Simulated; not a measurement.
## GaP: dynamical quadrupoles

Aim: the second moment of the charge that a moving atom induces in GaP.

Main program and level: unnamed code; DFT LDA, scalar-relativistic, plane waves, norm-conserving pseudopotentials.

### Step 1. Starting point

The structure is cubic, space group F-43m (No. 216). The conventional cell has a = 5.451 Å, b = 5.451 Å, c = 5.451 Å, α = 90.00°, β = 90.00°, γ = 90.00°. Ga has 4 P at 2.36 Å nearest. Nearest to P lie 4 Ga at 2.36 Å. Farther neighbours are not listed.

### Step 2. Run at the given cell

The cell keeps its given size, so that the results do not carry the functional's error in volume. Symmetry or small forces leave the ions in place.

input.yaml

```yaml
crystal:
  lattice:
    - [0.0, 2.72525, 2.72525]
    - [2.72525, 0.0, 2.72525]
    - [2.72525, 2.72525, 0.0]
  atoms:
    - { symbol: Ga, position: [0.0, 0.0, 0.0] }
    - { symbol: P, position: [0.75, 0.75, 0.75] }
kpoints:
  mp_grid: { grid: [8, 8, 8] }
hamiltonian:
  xc: lda
  pseudopotentials: { kind: nc }
scf:
  occupations: { method: gaussian, width: 0.02 }
output:
  forces: true
  stress: true
  eigenvalues: true
  populations: true
  write_density: true
  write_potential: true
  elf: true
  volumetric_format: npy
```

Launch:

```
dft run input.yaml --threads 4 --pin off --max-ram 9216MiB --backend cpu --events-out ev --progress --plain --runs-dir out
```

Numbers of over 12 decimals in the logs are rounded to 6 here.

Output:

```text
Engine: dft, aarch64-unknown-linux-gnu
Pseudopotentials: kind: nc
Pseudopotential: Ga, nc, valence charge 13, recommended cutoff 1088.45545 eV (normal), Ga.nc.paw (PseudoDojo's, or run here from an input of PseudoDojo's)
Pseudopotential: P, nc, valence charge 5, recommended cutoff 653.07327 eV (normal), P.nc.paw (PseudoDojo's, or run here from an input of PseudoDojo's)
Functional definition: SPW92
  exchange = slater_x
  correlation = pw_c
Crystal: 2 atoms, lattice volume = 40.481 Å³
Basis set: ecut = 1088.45545 eV, 3287 PW (Γ)
Bands: 13, of which v1, the nominal top of the filled ones, is band 9 counted from 1 (8 counted from 0)
Symmetry: 24 space group operations
Space group: F-43m (ITA 216), of the structure as read, at distance tolerance 3.4e-5 Å
k-points: 29 of 512 (time reversal used)
Non-local potential: Ga, projectors of the file, l = 0: 2, l = 1: 2, l = 2: 2
Non-local potential: P, projectors of the file, l = 0: 2, l = 1: 2, l = 2: 2
Initial density: superposition of atomic densities (chi_scale 0.1, normalization cell, long waves kept (reshape's long-wave potential 0.00 eV rms))
Initial wavefunctions: pseudopotential atomic-orbital guess
Functional: x = slater, c = lda
SCF iter   1: F=—  HF=-2268.221530 eV  |F-HF|=—  |Δ(HF+E_count)|=         —  Δρ=3.79e-2  dr2=6.08e-1  ethr=3.10e-3  ⟨swp⟩=6.4  Hψ=2603  notcnv=0
preconditioner: auto → none  [insulator: Δε(μ)=1.800 eV  Ē_g=15.369 eV  σ=0.020 eV  W_gap=1.00  n_scr=14 (ndim 8)  ℏωp=24.8 eV  f_vac=0.000  D(μ)=0.00/eV (n_scr^D=0)  ε∞_Penn≈3.6]
SCF iter   2: F=—  HF=-2268.056011 eV  |F-HF|=—  |Δ(HF+E_count)|=   1.66e-1  Δρ=1.67e-2  dr2=7.80e-2  ethr=3.10e-3  ⟨swp⟩=2.5  Hψ=758  notcnv=0
SCF iter   3: F=—  HF=-2268.039163 eV  |F-HF|=—  |Δ(HF+E_count)|=   1.68e-2  Δρ=4.76e-3  dr2=7.82e-3  ethr=4.34e-4  ⟨swp⟩=2.8  Hψ=585  notcnv=0
SCF iter   4: F=—  HF=-2268.037183 eV  |F-HF|=—  |Δ(HF+E_count)|=   1.98e-3  Δρ=7.55e-4  dr2=8.98e-5  ethr=4.35e-5  ⟨swp⟩=2.3  Hψ=589  notcnv=0
SCF iter   5: F=—  HF=-2268.037234 eV  |F-HF|=—  |Δ(HF+E_count)|=   5.10e-5  Δρ=1.23e-4  dr2=1.89e-6  ethr=4.99e-7  ⟨swp⟩=2.9  Hψ=670  notcnv=0
SCF iter   6: F=—  HF=-2268.037234 eV  |F-HF|=—  |Δ(HF+E_count)|=   8.05e-8  Δρ=6.16e-5  dr2=6.56e-7  ethr=5.56e-10  ⟨swp⟩=11.3  Hψ=3489  notcnv=0
SCF iter   7: F=-2268.037233 eV  HF=-2268.037233 eV  |F-HF|=3.89e-8  |Δ(HF+E_count)|=   2.85e-7  Δρ=1.56e-5  dr2=4.36e-8  ethr=5.56e-10  ⟨swp⟩=7.9  Hψ=2481  notcnv=0
SCF 1 converged in 7 iterations: F = -2268.037233 eV  dr2 = 4.36e-8
SCF converged after 7 iterations
Free energy (F): -2268.037233 eV
Harris-Foulkes:  -2268.037233 eV  (|F-HF|=3.89e-8)
Internal energy: -2268.037233 eV  (E = F + TS)
E sigma→0 (E₀):  -2268.037233 eV
Fermi energy:    8.109593 eV
--- Per-component energies (eV) ---
  E_band       = -55.130659
  E_kinetic    = 1770.492232
  E_local      = -1814.669494  (includes V_loc(G=0)·N_el)
  E_nonlocal   = -1005.904512
  E_hartree    = 710.568965
  E_xc         = -615.879481
  E_vxc        = -426.195999  (∫ρ·V_xc dr)
  E_ewald      = -1312.644944
  E_smearing   = -0.000000  (= −TS)
  E_closure    = 0.000000  (closes the sum)
  Σ components = -2268.037233   (vs F -2268.037233, Δ=0.00e0)
--- Forces (eV/Å), atoms counted from 1 ---
  atom   1  Ga    -0.00000000    -0.00000000     0.00000000
  atom   2  P      0.00000000    -0.00000000     0.00000000
  max |Σ_I F_I| component: 1.11e-16 eV/Å
--- Stress (GPa, compression-positive) ---
       -2.901362       0.000000       0.000000
        0.000000      -2.901362       0.000000
       -0.000000       0.000000      -2.901362
  P = ⅓ Tr σ = -2.9014 GPa (-29.014 kbar)
--- Band table (eV; the first three rows and the last of 29) ---
  k-point 0: bands = [... 5 lower, -5.1592, 7.3598, 7.3598, 7.3598, 8.9630, 11.1560, 11.1560, 11.1560]
  k-point 1: bands = [... 5 lower, -4.9570, 5.6820, 7.1264, 7.1264, 9.6383, 11.5079, 11.5079, 11.7023]
  k-point 2: bands = [... 5 lower, -4.3822, 3.4237, 6.6893, 6.6893, 9.3494, 12.0166, 12.0166, 13.5393]
  k-point 28: bands = [... 5 lower, -2.0652, 0.7153, 3.7437, 3.8913, 11.9582, 12.1250, 13.3270, 13.3710]
--- Löwdin populations: 2 sites ---
  site symbol       q [e]
     0     Ga     12.9251
     1      P      5.0303
  spilling = 0.002478 (of n_electrons = 18.000000)
```

The job ended after 2.1 s (4 threads of Arm Neoverse V2, shared host; peak memory 0.4 GiB; 8.1 s of CPU time).

This step gave:

```yaml
free_energy: -2268.0372 eV
pressure: -2.901 GPa
energy_per_atom: -1134.0186 eV
volume_per_atom: 20.24 Å³
vbm_k: 0, 0, 0
cbm_k: 0, 0.375, 0.375
gap_on_the_ground_state_mesh: 1.500 eV
direct_gap_on_the_ground_state_mesh: 1.603 eV
```

Valence density in the ac plane of a cell with a along [110], b along [-110] and c along [001] of the cube at fractional y = 0.000, with atoms of Ga and P within 0.2 Å of it. It is the smooth field of the valence electrons, not physical close to the nuclei.

Values in units of 1e0 e/Å³, 8 rows by 16 columns, each cell a mean:
```
6.7 1.8 0.2 0.1 0.1 0.1 0.6 5.8 6.7 1.8 0.2 0.1 0.1 0.1 0.6 5.8
0.3 0.2 0.1 0.0 0.0 0.0 0.1 0.2 0.3 0.2 0.1 0.0 0.0 0.0 0.1 0.2
0.1 0.0 0.0 0.0 0.0 0.0 0.0 0.1 0.1 0.0 0.0 0.0 0.0 0.0 0.0 0.1
0.0 0.0 0.1 0.1 0.1 0.1 0.0 0.0 0.0 0.0 0.1 0.1 0.1 0.1 0.0 0.0
0.0 0.1 0.2 0.4 0.5 0.3 0.1 0.0 0.0 0.1 0.2 0.4 0.5 0.3 0.1 0.0
0.1 0.2 0.5 0.5 0.3 0.6 0.3 0.1 0.1 0.2 0.5 0.5 0.3 0.6 0.3 0.1
0.7 0.4 0.7 0.6 0.5 0.7 0.5 0.6 0.7 0.4 0.7 0.6 0.5 0.7 0.5 0.6
7.1 2.7 0.4 0.4 0.4 0.4 1.0 7.2 7.1 2.7 0.4 0.4 0.4 0.4 1.0 7.2
```
Columns run along a (7.7 Å), rows up along c (5.5 Å), edges of the conventional cell, whose origin can differ from the input's. Atoms in or near the plane, at fractional coordinates: Ga at (0.50, 0.00), Ga at (0.00, 0.00), P at (0.75, 0.25), P at (0.25, 0.25).

Electrostatic potential energy in the ac plane of a cell with a along [110], b along [-110] and c along [001] of the cube at fractional y = 0.000, with atoms of Ga and P within 0.2 Å of it. With pseudopotentials it is smooth inside the atoms' cores, unlike the true potential.

Ten even steps from '_' (-69 eV) to '@' (12 eV), each cell a mean:
```
..==##@@@@@@@@@@%%++::..==##@@@@@@@@@@%%++::
++**%%@@@@@@@@@@@@##**++**%%@@@@@@@@@@@@##**
%%%%@@@@@@@@@@@@@@@@%%%%%%@@@@@@@@@@@@@@@@%%
@@@@@@@@@@@@@@@@@@@@@@@@@@@@@@@@@@@@@@@@@@@@
@@@@@@@@@@@@@@@@@@@@@@@@@@@@@@@@@@@@@@@@@@@@
@@@@@@@@@@@@@@@@@@@@@@@@@@@@@@@@@@@@@@@@@@@@
@@@@@@@@@@@@@@@@@@@@@@@@@@@@@@@@@@@@@@@@@@@@
@@@@@@@@@@@@@@@@@@@@@@@@@@@@@@@@@@@@@@@@@@@@
@@@@@@@@%%%%%%@@@@@@@@@@@@@@@@%%%%%%@@@@@@@@
@@@@@@%%++--==##@@@@@@@@@@@@%%++--==##@@@@@@
@@@@@@##::____==%%@@@@@@@@@@##::____==%%@@@@
@@@@@@##::____==%%@@@@@@@@@@##::____==%%@@@@
##%%%%%%++--==##%%%%####%%%%%%++--==##%%%%##
--++%%%%%%%%%%%%%%##==--++%%%%%%%%%%%%%%##==
__--##@@@@@@@@@@%%++..__--##@@@@@@@@@@%%++..
```
Columns run along a (7.7 Å; values clipped at the 3rd and 97th percentile), rows up along c (5.5 Å), edges of the conventional cell, whose origin can differ from the input's. Atoms in or near the plane, at fractional coordinates: Ga at (0.50, 0.00), Ga at (0.00, 0.00), P at (0.75, 0.25), P at (0.25, 0.25).

ELF in the ac plane of a cell with a along [110], b along [-110] and c along [001] of the cube at fractional y = 0.000, with atoms of Ga and P within 0.2 Å of it. It is the smooth field of the valence electrons, not physical close to the nuclei.

Ten even steps from '_' (0.01) to '@' (0.88), each cell a mean:
```
::==::----------::----::==::----------::----
--::::::..____..::::::--::::::..____..::::::
::::::..________::::::::::::..________::::::
::::..__________....::::::..__________....::
..__________________....__________________..
____________________________________________
______..::::::..____________..::::::..______
____..--++****==::________..--++****==::____
__..--**%%%%%%##==::____..--**%%%%%%##==::__
__::++####++**##**==..__::++####++**##**==..
::==##%%--__..**%%**::::==##%%--__..**%%**::
::++%%@@++__::%%@@##--::++%%@@++__::%%@@##--
::--##@@@@**##@@%%==::::--##@@@@**##@@%%==::
------%%@@%%@@@@++::--------%%@@%%@@@@++::--
__==::++######**----::__==::++######**----::
```
Columns run along a (7.7 Å), rows up along c (5.5 Å), edges of the conventional cell, whose origin can differ from the input's. Atoms in or near the plane, at fractional coordinates: Ga at (0.50, 0.00), Ga at (0.00, 0.00), P at (0.75, 0.25), P at (0.25, 0.25).

### Step 3. Dynamical quadrupoles, k-mesh 8×8×8

Beyond the dipole, a moving atom induces a quadrupole, which enters the long-range coupling of acoustic modes.

input.yaml, the sections that differ from step 2:

```yaml
scf:
  occupations: { method: fixed }
output:
  eigenvalues: true
phonons:
  method: dfpt
  dielectric: true
  rigid_motions: translations
  dynamical_quadrupoles: true
# crystal, kpoints, hamiltonian: as in step 2
```

Output:

```text
[...]
Crystal: 2 atoms, lattice volume = 40.481 Å³
Basis set: ecut = 1088.45545 eV, 3287 PW (Γ), exchange–correlation on 90×90×90 points (8 copies of the dense FFT grid, shifted against one another)
Bands: 13, of which v1, the nominal top of the filled ones, is band 9 counted from 1 (8 counted from 0)
Symmetry: 24 space group operations
k-points: 95 of 512 (irreducible under 4 space group operations, time reversal used)
[...]
SCF iter   1: F=—  HF=-2268.221630 eV  |F-HF|=—  |Δ(HF+E_count)|=         —  Δρ=3.79e-2  dr2=6.08e-1  ethr=3.10e-3  ⟨swp⟩=5.2  Hψ=6537  notcnv=0  defer=163
[...]
SCF iter   9: F=-2268.037233 eV  HF=-2268.037233 eV  |F-HF|=1.00e-11  |Δ(HF+E_count)|=  8.60e-10  Δρ=1.96e-7  dr2=1.14e-11  ethr=1.00e-12  ⟨swp⟩=8.1  Hψ=9679  notcnv=0
SCF 1 converged in 9 iterations: F = -2268.037233 eV  dr2 = 1.14e-11
DFPT response loops at Γ: preconditioner auto → none (the input reference at scf.mixing.eps_inf says where Resta's filter doesn't serve); β = 0.50; Broyden in place of MSR1
WARN: field response: the 8×8×8 k-mesh looks too coarse for the field response at k = (0.0000, 0.0000, 0.0000), direct gap 1.603 eV: take ε∞, Z* and everything formed from them as unconverged in the mesh. The response there varies over an interband length of 2.94 Å as this mesh's differences read it, which a coarse mesh reads short; the mesh's real-space period, 30.8 Å, is under 14 times that, 41.2 Å: field_mesh: auto, beside no phonons.dynamical_quadrupoles, solves it inside a basis that this mesh spans and, under method: fd, where it gets none, on a denser mesh; else type a denser kpoints.mp_grid, and compare
phonons.dynamical_quadrupoles, q = [0.0157, 0.0256, 0.0217]: solved on the whole k mesh, with every displacement of the atoms that it solves, because it does not carry the k mesh onto itself
NSCF: frozen V_eff on 1024 k-points
DFPT response loops at q = (0.015666, 0.025636, 0.021680) (fractional): preconditioner auto → none (the input reference at scf.mixing.eps_inf says where Resta's filter doesn't serve); β = 0.50; Anderson in place of MSR1
[...]
SCF converged after 9 iterations
Free energy (F): -2268.037233 eV
[...]
Internal energy: -2268.037233 eV  (E = F + TS)
E sigma→0 (E₀):  -2268.037233 eV
Fermi energy:    7.359799 eV
[...]
--- Band table (eV; the first three rows and the last of 95) ---
  k-point 0: bands = [... 5 lower, -5.1592, 7.3598, 7.3598, 7.3598, 8.9630, 11.1560, 11.1560, 11.1560]
  k-point 1: bands = [... 5 lower, -4.9570, 5.6820, 7.1264, 7.1264, 9.6383, 11.5079, 11.5079, 11.7023]
  k-point 2: bands = [... 5 lower, -4.3822, 3.4237, 6.6893, 6.6893, 9.3494, 12.0166, 12.0166, 13.5393]
  k-point 94: bands = [... 5 lower, -2.0652, 0.7153, 3.7437, 3.8913, 11.9582, 12.1250, 13.3270, 13.3710]
--- Phonons (Γ-DFPT): 2 representative perturbations + reference, on 95 of 512 k-points (Σ response iterations 12) ---
  k mesh reduced under 4 symmetry operations, with k and −k counted as one. Each operation leaves every solved perturbation unchanged. A smaller set is not considered because the run solves the response to a homogeneous field
  ASR residual: 2.331e-4 → 0.000e0 eV/Å²; symmetrization residual: 4.444e-5 eV/Å²
  ASR residual per site (eV/Å²): 2.33e-4 1.02e-6
  Γ frequencies (cm⁻¹): 0.00 0.00 0.00 349.95 349.95 349.95
  ε∞ (high-frequency dielectric tensor):
       10.582821     0.000000    -0.000000
       -0.000000    10.582821     0.000000
        0.000000     0.000000    10.582821
  ε⁰ (static dielectric tensor: ions relaxed, cell fixed):
       12.636785     0.000000    -0.000000
        0.000000    12.636785     0.000000
        0.000000     0.000000    12.636785
  ε⁰ − ε∞ (ionic part):
        2.053964     0.000000    -0.000000
        0.000000     2.053964     0.000000
       -0.000000     0.000000     2.053964
  softest optical mode at Γ: 349.95 cm⁻¹; the repairs (sum rule, projections) moved no ω² at Γ by more than (1.80 cm⁻¹)²
  Born effective charges Z* (e; rows j = field, columns β = displacement):
    site 0:
         2.10665    0.00000   -0.00000
         0.00000    2.10665   -0.00000
        -0.00000   -0.00000    2.10665
    site 1:
        -2.10665   -0.00000    0.00000
        -0.00000   -2.10665    0.00000
         0.00000    0.00000   -2.10665
  Z* charge neutrality: 1.420e-5 e pre-enforcement
  k-mesh period / interband length: 30.8 Å / 2.94 Å = 10.47 at k = (0.0000, 0.0000, 0.0000), direct gap 1.603 eV — UNDER 14: by this measure the k-mesh is too coarse for the response
  optical modes at Γ without the LO–TO term, one row a degenerate level:
      ω (cm⁻¹)  modes    IR ((D/Å)²/amu)
        349.95      3            14.3224
  optical modes at Γ + LO–TO along q̂ = [1.0000, 0.0000, 0.0000]:
      ω (cm⁻¹)  modes    IR ((D/Å)²/amu)
        349.95      2             9.5482
        382.40      1             4.7741
  optical modes at Γ + LO–TO along q̂ = [0.0000, 1.0000, 0.0000]:
      ω (cm⁻¹)  modes    IR ((D/Å)²/amu)
        349.95      2             9.5482
        382.40      1             4.7741
  optical modes at Γ + LO–TO along q̂ = [0.0000, 0.0000, 1.0000]:
      ω (cm⁻¹)  modes    IR ((D/Å)²/amu)
        349.95      2             9.5482
        382.40      1             4.7741
  Dynamical quadrupoles Q (e·Å), at zero macroscopic field:
    site 0          xx        yy        zz        yz        xz        xy
      x         0.0000    0.0000    0.0000   -8.1411    0.0000   -0.0000
      y        -0.0000    0.0000   -0.0000   -0.0000   -8.1411    0.0000
      z         0.0000    0.0000    0.0000   -0.0000   -0.0000   -8.1411
    site 1          xx        yy        zz        yz        xz        xy
      x        -0.0000   -0.0000   -0.0000    4.0136   -0.0000    0.0000
      y         0.0000    0.0000    0.0000    0.0000    4.0136   -0.0000
      z        -0.0000   -0.0000    0.0000    0.0000    0.0000    4.0136
  Q's dependence on the step in q: 1.36e-1 e·Å; a scale of what the loops' stops leave: 3.08e-4 e·Å; fit residual: 2.51e-4 e·Å
  Born charges from the same solves miss those of the field response on the same k-mesh (before the sum rule is enforced) by 9.66e-2 e
  Clamped-ion proper piezoelectric tensor, from the sum of Q over the cell (C/m²):
                    xx        yy        zz        yz        xz        xy
      x       -0.00000   0.00000   0.00000   0.81680  -0.00000   0.00000
      y        0.00000   0.00000   0.00000  -0.00000   0.81680  -0.00000
      z       -0.00000   0.00000   0.00000   0.00000  -0.00000   0.81680
```

The job ended after 16 min (4 threads; peak memory 5.5 GiB; 60 min of CPU time).

This step gave:

```yaml
cbm_k: 0.375, 0, 0.375
gamma_frequencies: 0, 0, 0, 349.9, 349.9, 349.9 cm⁻¹ (negative: imaginary), no LO-TO term
point_group: -43m
```

ε∞:

```
10.58  0.00  0.00
 0.00 10.58  0.00
 0.00  0.00 10.58
```

Born charge (rows field, columns displacement) (e), principal values of the symmetric part by kind of site:

| atom | atoms with these values | low | middle | high | mean |
| --- | --- | --- | --- | --- | --- |
| Ga1 | 1 | 2.11 | 2.11 | 2.11 | 2.11 |
| P2 | 1 | -2.11 | -2.11 | -2.11 | -2.11 |

In full for P2:

```
-2.11  0.00  0.00
 0.00 -2.11  0.00
 0.00  0.00 -2.11
```

ε₀ (ions relaxed, fixed cell):

```
12.64  0.00  0.00
 0.00 12.64  0.00
 0.00  0.00 12.64
```

No LO-TO term; unit eigenvectors of the mass-weighted matrix. Modes at Γ, with each element's share of the kinetic energy:

| mode | frequency (cm⁻¹) | symmetry | Ga % | P % |
| --- | --- | --- | --- | --- |
| 1 | 0.0 | T2 | 69 | 31 |
| 2 | 0.0 | T2 | 69 | 31 |
| 3 | 0.0 | T2 | 69 | 31 |
| 4 | 349.9 | T2 | 31 | 69 |
| 5 | 349.9 | T2 | 31 | 69 |
| 6 | 349.9 | T2 | 31 | 69 |

Displacements in mode 5 (349.9 cm⁻¹), the largest set to 1:
```
Ga1  0.00 -0.44  0.00
P2   0.00  1.00  0.00
```

Transverse modes. Lines of the infrared spectrum (strongest = 100):

| position (cm⁻¹) | label | IR intensity ((D/A)^2/amu), degenerate modes summed, relative |
| --- | --- | --- |
| 350 | T2 | 100 |

Lorentz oscillators from the run's modes, damping 2 % of each frequency (typed, at least 3 cm⁻¹). The reflectivity, E along x by wavenumber; read off at these points:

wavenumber (cm⁻¹), reflectivity, E along x and a bar from the least value:
```
       20      0.315 #########
       40      0.315 #########
       60      0.316 #########
       80      0.316 #########
      100      0.317 #########
      120      0.319 #########
      140      0.320 #########
      160      0.323 #########
      180      0.325 #########
      200      0.329 #########
      220      0.334 #########
      240      0.341 ##########
      260      0.350 ##########
      280      0.363 ###########
      300      0.386 ############
      320      0.430 #############
      340      0.553 ###################
      360      0.823 ##############################
      380      0.329 #########
      400      0.110 
      420      0.175 ###
      440      0.205 ####
      460      0.222 #####
      480      0.234 #####
      500      0.242 ######
      520      0.248 ######
      540      0.252 ######
      560      0.256 ######
      580      0.259 ######
      600      0.261 ######
```

Quadrupole components over 0.05 e·Å (displacement β, moment γδ):

| atom | β | γδ | Q (e·Å) |
| --- | --- | --- | --- |
| Ga1 | x | yz | -8.14 |
| Ga1 | y | xz | -8.14 |
| Ga1 | z | xy | -8.14 |
| P2 | x | yz | 4.01 |
| P2 | y | xz | 4.01 |
| P2 | z | xy | 4.01 |

The ε∞ is isotropic, 10.58. Mean Born charge (rows field, columns displacement): Ga1 2.11, P2 -2.11 e.

(Continued in part 2 of 2.)

[Launcher and loader lines and one remark on files are left out of these logs.]

[Logs are printed without paths, hosts, clocks, repeated set-up lines and the standing remarks that a program may print on its own settings, such as how far it seeks lower states.]

[Hosts, paths, dates, database ids (printed as entryN), source tags and the programs' standing remarks are cut or masked in the printed files.]
